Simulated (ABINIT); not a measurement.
**A GW run on BaTiO3 (P4mm) in ABINIT, with inputs changed**

Aim: change inputs of a GW run on BaTiO3 (P4mm) and see what moves.

Method: PBE and many-body steps on it, plane waves, in ABINIT 10.8.3.

## Step 1: Set-up

Symmetry: P4mm, No. 99, tetragonal system. Conventional cell: a = 3.990 Å, b = 3.990 Å, c = 4.023 Å, α = 90.00°, β = 90.00°, γ = 90.00°. Nearest to Ba lie 12 O at 2.80 to 2.87 Å. Nearest to Ti lie 6 O at 1.84 to 2.18 Å. Nearest to O lie 2 Ti at 1.84 to 2.18 Å and 4 Ba at 2.82 Å. Nearest to O lie 2 Ti at 2.00 Å and 4 Ba at 2.80 to 2.87 Å. Farther neighbours and most contacts between anions are not listed.

The cell and positions come from the Crystallography Open Database and are kept as given unless a step says otherwise. Spin-orbit coupling is left out unless a step names it.

## Step 2: Screening, 4×4×4 mesh, 80 bands, screening to 108.8 eV

This step: ABINIT 10.8.3; RPA screening on PBE, plane waves, norm-conserving pseudopotentials.

The RPA dielectric matrix is built and inverted for each q.

run.abi reads:

```
acell 3*1.0 Angstrom
rprim 
  3.990480000000 0.000000000000 0.000000000000
  0.000000000000 3.990480000000 0.000000000000
  0.000000000000 0.000000000000 4.023030000000
ntypat 3
znucl 56 22 8
natom 5
typat 1 2 3 3 3
xred 
  0.000000000000 0.000000000000 0.000000000000
  0.500000000000 0.500000000000 0.522000000000
  0.500000000000 0.500000000000 0.979000000000
  0.500000000000 0.000000000000 0.488000000000
  0.000000000000 0.500000000000 0.488000000000
pp_dirpath "pseudos"
pseudos "Ba.upf, Ti.upf, O.upf"
ecut 38
ngkpt 4 4 4
nshiftk 1
shiftk 0 0 0
kptopt 1
chksymbreak 0
istwfk *1
occopt 1
irdwfk 1
optdriver 3
nband 80
ecuteps 4
inclvkb 2
awtr 1
symchi 1
indata_prefix "in"
outdata_prefix "out"
tmpdata_prefix "tmp"
```

Run with:

```console
$ OMP_NUM_THREADS=1 mpirun -n 4 abinit run.abi > log
```

What it wrote:

```text
.Version 10.8.3 of ABINIT. v10.8.2 released Aug 2026.

 Symmetries : space group P4 m m (# 99); Bravais tP (primitive tetrag.)
[... echo of the input left out ...]
== DATASET  1 ==================================================================
-   mpi_nproc: 4, omp_nthreads: 1 (-1 if OMP is not activated)

--- !DatasetInfo
iteration_state: {dtset: 1, }
dimensions: {natom: 5, nkpt: 18, mband: 80, nsppol: 1, nspinor: 1, nspden: 1, mpw: 4868, }
cutoff_energies: {ecut:  38.0, pawecutdg:  -1.0, }
electrons: {nelect:   4.00000000E+01, charge:   0.00000000E+00, occopt:   1.00000000E+00, tsmear:   1.00000000E-02, }

 SCREENING: Calculation of the susceptibility and dielectric matrices

 Based on a program developped by R.W. Godby, V. Olevano, G. Onida, and L. Reining.
 Incorporated in ABINIT by V. Olevano, G.-M. Rignanese, and M. Torrent.
.Using double precision arithmetic ; gwpc =  8

[... cell and pseudopotentials left out ...]
--------------------------------------------------------------------------------

 ==== K-mesh for the wavefunctions ====
 Number of points in the irreducible wedge :    18
[... list of points left out ...]
 Together with  8 symmetry operations and time-reversal symmetry
 yields    64 points in the full Brillouin Zone.

 ==== Q-mesh for the screening function ====
 Number of points in the irreducible wedge :    18
[... list of points left out ...]
 Together with  8 symmetry operations and time-reversal symmetry
 yields    64 points in the full Brillouin Zone.

 setmesh: FFT mesh size selected  =    27x   27x   27
          total number of points  =        19683

 vcoul_init : cutoff-mode = AUXILIARY_FUNCTION
 q-points for optical limit:   1
     1)      0.000010    0.000020    0.000030

- screening: taking advantage of time-reversal symmetry
- Maximum band index for partially occupied states nbvw = 20
- Remaining bands to be divided among processors   nbcw = 60
- Number of bands treated by each node ~15

 Number of electrons calculated from density =   40.0000; Expected =   40.0000
 average of density, n =  0.092525
 r_s =    1.3716
 omega_plasma =   29.3417 [eV]

 calculating chi0 at frequencies [eV] :
  1    0.000000E+00    0.000000E+00
  2    0.000000E+00    2.934172E+01

--------------------------------------------------------------------------------
  q-point number  1        q = ( 0.000000, 0.000000, 0.000000) [r.l.u.]
--------------------------------------------------------------------------------
[... chi0 elements left out ...]
 For q-point:  0.000010 0.000020 0.000030
  dielectric constant =   5.8021
  dielectric constant without local fields =   6.4139

  Average fulfillment of the sum rule on Im[epsilon] for q-point    1 :     52.04  [%]
[... wings left out ...]
  q-point number  2        q = ( 0.250000, 0.000000, 0.000000) [r.l.u.]
--------------------------------------------------------------------------------
[... chi0 elements left out ...]
  Average fulfillment of the sum rule on Im[epsilon] for q-point    2 :     68.00  [%]

 [... 16 further q-points ...]
```

Wall time 90 s (4 MPI ranks of Arm Neoverse V1, shared host); peak memory 1.3 GiB; 6 min of CPU time.

This step gave:

| Item | Value |
| --- | --- |
| ε∞ with local fields, on this mesh, along the program's q direction | 5.802 |
| the same without local fields | 6.414 |
| plasma frequency | 29.34 eV |
| plane waves in the screening matrix | 171 |

Local fields lower ε∞ by 10 %. On a Γ-centred mesh this coarse the value itself is usually too large, while a short band sum pulls it down.

## Step 3: Base

The self-energy is evaluated for the states that the input lists, and the levels follow from it, in one-shot runs by the linearised quasiparticle equation.

This step: G0W0 on PBE, plane waves, norm-conserving pseudopotentials.

run.abi, as its differences from that of step 2:

```diff
@@ -26,8 +26,17 @@
 irdwfk 1
-optdriver 3
+optdriver 4
 nband 80
+gwcalctyp 0
+ecutsigx 38
+symsigma 1
+nkptgw 2
+kptgw 
+  0.5000000000 0.5000000000 0.5000000000
+  0.0000000000 0.0000000000 0.0000000000
+bdgw 
+  18 23
+  19 23
 ecuteps 4
-inclvkb 2
-awtr 1
-symchi 1
+irdscr 1
+ppmodel 1
 indata_prefix "in"
```

What it wrote:

```text
.Version 10.8.3 of ABINIT. v10.8.2 released Aug 2026.

 Symmetries : space group P4 m m (# 99); Bravais tP (primitive tetrag.)
[... echo of the input left out ...]
== DATASET  1 ==================================================================
-   mpi_nproc: 4, omp_nthreads: 1 (-1 if OMP is not activated)

--- !DatasetInfo
iteration_state: {dtset: 1, }
dimensions: {natom: 5, nkpt: 18, mband: 80, nsppol: 1, nspinor: 1, nspden: 1, mpw: 4868, }
cutoff_energies: {ecut:  38.0, pawecutdg:  -1.0, }
electrons: {nelect:   4.00000000E+01, charge:   0.00000000E+00, occopt:   1.00000000E+00, tsmear:   1.00000000E-02, }

 SIGMA: Calculation of the GW corrections

 Based on a program developped by R.W. Godby, V. Olevano, G. Onida, and L. Reining.
 Incorporated in ABINIT by V. Olevano, G.-M. Rignanese, and M. Torrent.
.Using double precision arithmetic ; gwpc =  8

[... cell and pseudopotentials left out ...]
--------------------------------------------------------------------------------

 ==== K-mesh for the wavefunctions ====
 Number of points in the irreducible wedge :    18
[... list of points left out ...]
 Together with  8 symmetry operations and time-reversal symmetry
 yields    64 points in the full Brillouin Zone.

 ==== Q-mesh for screening function ====
 Number of points in the irreducible wedge :    18
[... list of points left out ...]
 Together with  8 symmetry operations and time-reversal symmetry
 yields    64 points in the full Brillouin Zone.

 vcoul_init : cutoff-mode = AUXILIARY_FUNCTION
 q-points for optical limit:   1
     1)      0.000010    0.000020    0.000030
 setmesh: FFT mesh size selected  =    45x   45x   45
          total number of points  =        91125

 Number of electrons calculated from density =   40.0000; Expected =   40.0000
 average of density, n =  0.092525
 r_s =    1.3716
 omega_plasma =   29.3417 [eV]

 === KS Band Gaps ===
  >>>> For spin  1
   Minimum direct gap =   2.2217 [eV], located at k-point      :   0.0000  0.0000  0.0000
   Fundamental gap    =   1.8512 [eV], Top of valence bands at :   0.5000  0.5000  0.5000
                                       Bottom of conduction at :   0.0000  0.0000  0.0000
 SIGMA fundamental parameters:
 PLASMON POLE MODEL  1
 number of plane-waves for SigmaX                 4865
 number of plane-waves for SigmaC and W            171
 number of plane-waves for wavefunctions          4865
 number of bands                                    80
 number of independent spin polarizations            1
 number of spinorial components                      1
 number of k-points in IBZ                          18
 number of q-points in IBZ                          18
 number of symmetry operations                       8
 number of k-points in BZ                           64
 number of q-points in BZ                           64
 number of frequencies for dSigma/dE                 9
 frequency step for dSigma/dE [eV]                0.25
 number of omega for Sigma on real axis              0
 max omega for Sigma on real axis  [eV]           0.00
 zcut for avoiding poles [eV]                     0.10

 EPSILON^-1 parameters (SCR file):
 dimension of the eps^-1 matrix on file            171
 dimension of the eps^-1 matrix used               171
 number of plane-waves for wavefunctions          4865
 number of bands                                    80
 number of q-points in IBZ                          18
 number of frequencies                               2
 number of real frequencies                          1
 number of imag frequencies                          1

 matrix elements of self-energy operator (all in [eV])

 Perturbative Calculation

--- !SelfEnergy_ee
iteration_state: {dtset: 1, }
kpoint     : [   0.500,    0.500,    0.500, ]
spin       : 1
KS_gap     :    4.248
QP_gap     :    6.174
Delta_QP_KS:    1.926
data: !SigmaeeData |
     Band     E0 <VxcDFT>   SigX SigC(E0)      Z dSigC/dE  Sig(E)    E-E0       E
       18   6.542 -19.963 -24.993   5.215   0.767  -0.304 -19.821   0.142   6.684
       19   6.542 -19.963 -24.993   5.215   0.767  -0.304 -19.821   0.142   6.684
       20   6.718 -20.008 -25.051   5.269   0.766  -0.306 -19.835   0.173   6.890
       21  10.965 -21.853 -13.090  -5.950   0.746  -0.340 -19.754   2.099  13.064
       22  10.977 -21.854 -13.211  -5.798   0.749  -0.335 -19.723   2.131  13.108
       23  10.977 -21.854 -13.211  -5.798   0.749  -0.335 -19.723   2.131  13.108

--- !SelfEnergy_ee
iteration_state: {dtset: 1, }
kpoint     : [   0.000,    0.000,    0.000, ]
spin       : 1
KS_gap     :    2.222
QP_gap     :    3.811
Delta_QP_KS:    1.589
data: !SigmaeeData |
     Band     E0 <VxcDFT>   SigX SigC(E0)      Z dSigC/dE  Sig(E)    E-E0       E
       19   6.347 -20.006 -24.534   4.739   0.772  -0.296 -19.843   0.162   6.510
       20   6.347 -20.006 -24.534   4.739   0.772  -0.296 -19.843   0.162   6.510
       21   8.569 -18.775 -11.365  -5.173   0.783  -0.277 -17.023   1.752  10.321
       22   8.936 -19.060 -12.059  -4.737   0.782  -0.279 -17.290   1.770  10.707
       23   8.936 -19.060 -12.059  -4.737   0.782  -0.279 -17.290   1.770  10.707

== END DATASET(S) ==============================================================
================================================================================

 -outvars: echo values of variables after computation  --------
           etotal      0.0000000000E+00
            nband          80
             nkpt          18
          spgroup          99
 [... the other variables as echoed above ...]

 Calculation completed.
```

Wall time 11 s (4 MPI ranks); peak memory 1 GiB; 45 s of CPU time.

This step gave:

| Property | Result |
| --- | --- |
| G0W0 gap on the points computed | 3.431 eV |
| starting gap on the mesh | 1.851 eV |
| k of the valence top | 0.5, 0.5, 0.5 |
| k of the conduction bottom | 0, 0, 0 |
| Z at the valence top | 0.766 |
| Z at the conduction bottom | 0.783 |
| least direct G0W0 gap on the computed points | 3.811 eV |

The gap on the mesh goes from 1.85 eV to 3.43 eV, a correction of +1.58 eV.

## Step 4: Scissors in G

run.abi, as its differences from that of step 3:

```diff
@@ -41,2 +41,3 @@
 ppmodel 1
+mbpt_sciss 0.5 eV
 indata_prefix "in"
```

What it wrote:

```text
.Version 10.8.3 of ABINIT. v10.8.2 released Aug 2026.

 Symmetries : space group P4 m m (# 99); Bravais tP (primitive tetrag.)
[... echo of the input left out ...]
== DATASET  1 ==================================================================
-   mpi_nproc: 4, omp_nthreads: 1 (-1 if OMP is not activated)

--- !DatasetInfo
iteration_state: {dtset: 1, }
dimensions: {natom: 5, nkpt: 18, mband: 80, nsppol: 1, nspinor: 1, nspden: 1, mpw: 4868, }
cutoff_energies: {ecut:  38.0, pawecutdg:  -1.0, }
electrons: {nelect:   4.00000000E+01, charge:   0.00000000E+00, occopt:   1.00000000E+00, tsmear:   1.00000000E-02, }

 SIGMA: Calculation of the GW corrections

 Based on a program developped by R.W. Godby, V. Olevano, G. Onida, and L. Reining.
 Incorporated in ABINIT by V. Olevano, G.-M. Rignanese, and M. Torrent.
.Using double precision arithmetic ; gwpc =  8

[... cell and pseudopotentials left out ...]
--------------------------------------------------------------------------------

 ==== K-mesh for the wavefunctions ====
 Number of points in the irreducible wedge :    18
[... list of points left out ...]
 Together with  8 symmetry operations and time-reversal symmetry
 yields    64 points in the full Brillouin Zone.

 ==== Q-mesh for screening function ====
 Number of points in the irreducible wedge :    18
[... list of points left out ...]
 Together with  8 symmetry operations and time-reversal symmetry
 yields    64 points in the full Brillouin Zone.

 vcoul_init : cutoff-mode = AUXILIARY_FUNCTION
 q-points for optical limit:   1
     1)      0.000010    0.000020    0.000030
 setmesh: FFT mesh size selected  =    45x   45x   45
          total number of points  =        91125

 Number of electrons calculated from density =   40.0000; Expected =   40.0000
[...]
max omega for Sigma on real axis  [eV]           0.00
 zcut for avoiding poles [eV]                     0.10
 scissor energy [eV]                              0.50

 EPSILON^-1 parameters (SCR file):
 dimension of the eps^-1 matrix on file            171
 dimension of the eps^-1 matrix used               171
 number of plane-waves for wavefunctions          4865
 number of bands                                    80
 number of q-points in IBZ                          18
 number of frequencies                               2
 number of real frequencies                          1
 number of imag frequencies                          1

 matrix elements of self-energy operator (all in [eV])

 Perturbative Calculation

--- !SelfEnergy_ee
iteration_state: {dtset: 1, }
kpoint     : [   0.500,    0.500,    0.500, ]
spin       : 1
KS_gap     :    4.248
QP_gap     :    6.272
Delta_QP_KS:    2.024
data: !SigmaeeData |
     Band     E0 <VxcDFT>   SigX SigC(E0)      Z dSigC/dE  Sig(E)    E-E0       E
       18   6.542 -19.963 -24.993   5.237   0.767  -0.303 -19.805   0.158   6.700
       19   6.542 -19.963 -24.993   5.237   0.767  -0.303 -19.805   0.158   6.700
       20   6.718 -20.008 -25.051   5.290   0.767  -0.305 -19.819   0.189   6.907
[...]
--- !SelfEnergy_ee
iteration_state: {dtset: 1, }
kpoint     : [   0.000,    0.000,    0.000, ]
spin       : 1
KS_gap     :    2.222
QP_gap     :    3.888
Delta_QP_KS:    1.667
data: !SigmaeeData |
     Band     E0 <VxcDFT>   SigX SigC(E0)      Z dSigC/dE  Sig(E)    E-E0       E
[...]
22   8.936 -19.060 -12.059  -4.758   0.782  -0.278 -17.196   1.864  10.800
       23   8.936 -19.060 -12.059  -4.758   0.782  -0.278 -17.196   1.864  10.800

== END DATASET(S) ==============================================================
================================================================================

 -outvars: echo values of variables after computation  --------
           etotal      0.0000000000E+00
            nband          80
             nkpt          18
          spgroup          99
 [... the other variables as echoed above ...]

 Calculation completed.
```

It took 11 s on 4 MPI ranks; peak memory 1 GiB; 45 s of CPU time.

Numbers from this step:

| Item | Value |
| --- | --- |
| G0W0 gap on the points computed | 3.51 eV |
| starting gap on the mesh | 1.851 eV |
| k of the valence top | 0.5, 0.5, 0.5 |
| k of the conduction bottom | 0, 0, 0 |
| Z at the valence top | 0.767 |
| Z at the conduction bottom | 0.784 |
| least direct G0W0 gap on the computed points | 3.889 eV |

## Step 5: Smaller part of the screening matrix

run.abi, as its differences from that of step 4:

```diff
@@ -38,6 +38,5 @@
   19 23
-ecuteps 4
+ecuteps 1
 irdscr 1
 ppmodel 1
-mbpt_sciss 0.5 eV
 indata_prefix "in"
```

What it wrote:

```text
.Version 10.8.3 of ABINIT. v10.8.2 released Aug 2026.

 Symmetries : space group P4 m m (# 99); Bravais tP (primitive tetrag.)
[... echo of the input left out ...]
== DATASET  1 ==================================================================
-   mpi_nproc: 4, omp_nthreads: 1 (-1 if OMP is not activated)

--- !DatasetInfo
iteration_state: {dtset: 1, }
dimensions: {natom: 5, nkpt: 18, mband: 80, nsppol: 1, nspinor: 1, nspden: 1, mpw: 4868, }
cutoff_energies: {ecut:  38.0, pawecutdg:  -1.0, }
electrons: {nelect:   4.00000000E+01, charge:   0.00000000E+00, occopt:   1.00000000E+00, tsmear:   1.00000000E-02, }

 SIGMA: Calculation of the GW corrections

 Based on a program developped by R.W. Godby, V. Olevano, G. Onida, and L. Reining.
 Incorporated in ABINIT by V. Olevano, G.-M. Rignanese, and M. Torrent.
.Using double precision arithmetic ; gwpc =  8

[... cell and pseudopotentials left out ...]
--------------------------------------------------------------------------------

 ==== K-mesh for the wavefunctions ====
 Number of points in the irreducible wedge :    18
[... list of points left out ...]
 Together with  8 symmetry operations and time-reversal symmetry
 yields    64 points in the full Brillouin Zone.

 ==== Q-mesh for screening function ====
 Number of points in the irreducible wedge :    18
[... list of points left out ...]
 Together with  8 symmetry operations and time-reversal symmetry
 yields    64 points in the full Brillouin Zone.

 vcoul_init : cutoff-mode = AUXILIARY_FUNCTION
 q-points for optical limit:   1
     1)      0.000010    0.000020    0.000030
 setmesh: FFT mesh size selected  =    45x   45x   45
          total number of points  =        91125

 Number of electrons calculated from density =   40.0000; Expected =   40.0000
[...]
number of omega for Sigma on real axis              0
 max omega for Sigma on real axis  [eV]           0.00
 zcut for avoiding poles [eV]                     0.10

 EPSILON^-1 parameters (SCR file):
 dimension of the eps^-1 matrix on file            171
 dimension of the eps^-1 matrix used                19
 number of plane-waves for wavefunctions          4865
 number of bands                                    80
 number of q-points in IBZ                          18
 number of frequencies                               2
 number of real frequencies                          1
 number of imag frequencies                          1

 matrix elements of self-energy operator (all in [eV])

 Perturbative Calculation

--- !SelfEnergy_ee
iteration_state: {dtset: 1, }
kpoint     : [   0.500,    0.500,    0.500, ]
spin       : 1
KS_gap     :    4.248
QP_gap     :    7.830
Delta_QP_KS:    3.582
data: !SigmaeeData |
     Band     E0 <VxcDFT>   SigX SigC(E0)      Z dSigC/dE  Sig(E)    E-E0       E
       18   6.542 -19.963 -24.993   4.101   0.822  -0.217 -20.727  -0.764   5.778
       19   6.542 -19.963 -24.993   4.101   0.822  -0.217 -20.727  -0.764   5.778
       20   6.718 -20.008 -25.051   4.128   0.822  -0.217 -20.759  -0.752   5.966
[...]
--- !SelfEnergy_ee
iteration_state: {dtset: 1, }
kpoint     : [   0.000,    0.000,    0.000, ]
spin       : 1
KS_gap     :    2.222
QP_gap     :    5.250
Delta_QP_KS:    3.028
data: !SigmaeeData |
     Band     E0 <VxcDFT>   SigX SigC(E0)      Z dSigC/dE  Sig(E)    E-E0       E
[...]
22   8.936 -19.060 -12.059  -4.194   0.816  -0.226 -16.770   2.290  11.227
       23   8.936 -19.060 -12.059  -4.194   0.816  -0.226 -16.770   2.290  11.227

== END DATASET(S) ==============================================================
================================================================================

 -outvars: echo values of variables after computation  --------
           etotal      0.0000000000E+00
            nband          80
             nkpt          18
          spgroup          99
 [... the other variables as echoed above ...]

 Calculation completed.
```

Elapsed: 5.8 s, on 4 MPI ranks; peak memory 0.31 GiB; 23 s of CPU time.

This step gave:

| Quantity | Value |
| --- | --- |
| G0W0 gap on the points computed | 5.042 eV |
| starting gap on the mesh | 1.851 eV |
| k of the valence top | 0.5, 0.5, 0.5 |
| k of the conduction bottom | 0, 0, 0 |
| Z at the valence top | 0.822 |
| Z at the conduction bottom | 0.815 |
| least direct G0W0 gap on the computed points | 5.250 eV |

(Part 1 of 2 ends here.)

[Paths, hosts, dates, memory and timing lines, banners, echoed tables and standing remarks are left out of the program output.]

[Logs are printed without paths, hosts, clocks, repeated set-up lines and the standing remarks that a program may print on its own settings, such as how far it seeks lower states.]

[Runs of the session that timed out or met a known fault of the program may be left out.]

[Hosts, paths, dates, database ids (printed as entryN), source tags and the programs' standing remarks are cut or masked in the printed files.]

[G0W0 gaps are taken among the corrected bands and points alone; a level outside them can change the order at an edge.]

[Where the unnamed code stands beside ABINIT at settings called matched, ABINIT's density can come from a denser mesh and the files from another edition; pairs whose starting gaps differed by over 0.03 eV were left out, so agreement reads better than it is.]
